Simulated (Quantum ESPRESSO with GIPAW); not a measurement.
# MgO: how strain moves the 17O line

GIPAW runs (PBEsol, plane-wave PAW from pslibrary 1.0.0 recipes, cutoffs 65 and 390 Ry, one 8×8×5 mesh for all shielding runs; Quantum ESPRESSO with GIPAW, a patched development version; no spin-orbit coupling, no macroscopic shape term) on MgO, space group P6_3mc before straining. The cell below is strained along the z axis of the cell given, with the other two held, and the atoms are relaxed in pw.x at each strain, zero included.

```
Mg O
1.0
     3.30779    0.00000    0.00000
    -1.65389    2.86463    0.00000
     0.00000    0.00000    4.98288
Mg O
2 2
Cartesian
  1.6539 0.9549 2.5022
  0.0000 1.9098 0.0108
  1.6539 0.9549 4.4968
  0.0000 1.9098 2.0053
```

The cell is a computed entry of the Materials Project; it need not be the form that is stable at ambient conditions.

The bonds are those of O (atom 3; bound to Mg4). One row is withheld.

```
strain (%)  mean bond (Å)  σ_iso Mg (ppm)  σ_iso O (ppm)  span O (ppm)
        -2         1.9694          497.90         193.30           0.7
      -1.5         1.9716               ?              ?             ?
        -1         1.9738          498.42         193.86           0.4
         0         1.9786          499.04         194.35           1.2
      +0.5         1.9811          499.36         194.56           1.6
        +1         1.9836          499.70         194.75           1.9
        +2         1.9888          500.45         195.08           2.4
```

**Task.** Fit σ_iso of O against strain, judge whether a straight line is enough, and predict the withheld row at -1.5 %.

1. With n = 6: Σx = 0.500, Σy = 1165.90, Σx² = 10.2500, Σxy = 101.730.

2. Slope b = (nΣxy − ΣxΣy)/(nΣx² − (Σx)²) = 0.45 ppm per %, intercept a = (Σy − bΣx)/n = 194.28 ppm.

3. Residuals (run less line), in the order of the table: -0.08, +0.03, +0.07, +0.06, +0.02, -0.10 ppm. They bend in one sense; the largest is 5.3 % of the range of σ, so a quadratic term is needed: σ = 194.35 + 0.445 x − 0.039 x², with residuals of 0.01 ppm or less.

4. At -1.5 % (inside the fitted range) the line gives 193.61 ppm and the parabola 193.59 ppm.

5. The run gives:

```
strain (%)  mean bond (Å)  σ_iso Mg (ppm)  σ_iso O (ppm)  span O (ppm)
      -1.5         1.9716          498.15         193.59           0.1
```

Prediction less run: the line misses by +0.02 ppm, the parabola hits it to the digits shown. By the parabola, a strain of +1 % changes σ of O by +0.41 ppm and one of −1 % by -0.48 ppm; the mean slope is +0.45 ppm per %, or 0.92 ppm for 0.01 Å of mean bond length. The shift moves the opposite way, scaled by the slope of a reference line. Over the table σ of Mg goes from 497.90 to 500.45 ppm. Zero strain is the database's lattice with relaxed atoms, not this functional's rest cell, and neither cutoff nor mesh was tested for the slopes. The omitted shape term, common to all sites, changes with strain too. This build of gipaw.x prints that it is not audited and that its numbers are no references by themselves. The relaxations ran on cheaper settings and stop at small residual forces, which adds noise that small residuals can't be told from. 17O is quadrupolar, so a real line also moves with the field gradient, which is not computed here.

Measured cost of this study's runs, whether or not they are used above (PBEsol, MgO, 4 atoms, k-mesh 8×8×5, cutoff 65 Ry), all on 4 MPI ranks of Arm Neoverse V2, shared host:

| program | run | runs | wall time |
| --- | --- | --- | --- |
| Quantum ESPRESSO's pw.x | SCF | 7 | 19 to 28 s each |
| Quantum ESPRESSO's gipaw.x | NMR shieldings | 7 | 3 to 3.3 min each |

Each time is that of one step. Some steps read the files of earlier runs, which need not all be listed here.

[Banner, clock, file and message-heading lines were taken out of the pw.x and gipaw.x logs.]

[Logs are printed without paths, hosts, clocks, repeated set-up lines and the standing remarks that a program may print on its own settings, such as how far it seeks lower states.]

[Hosts, paths, dates, database ids (printed as entryN), source tags and the programs' standing remarks are cut or masked in the printed files.]

[This study's Quantum ESPRESSO runs used a patched development version (8.0dev).]
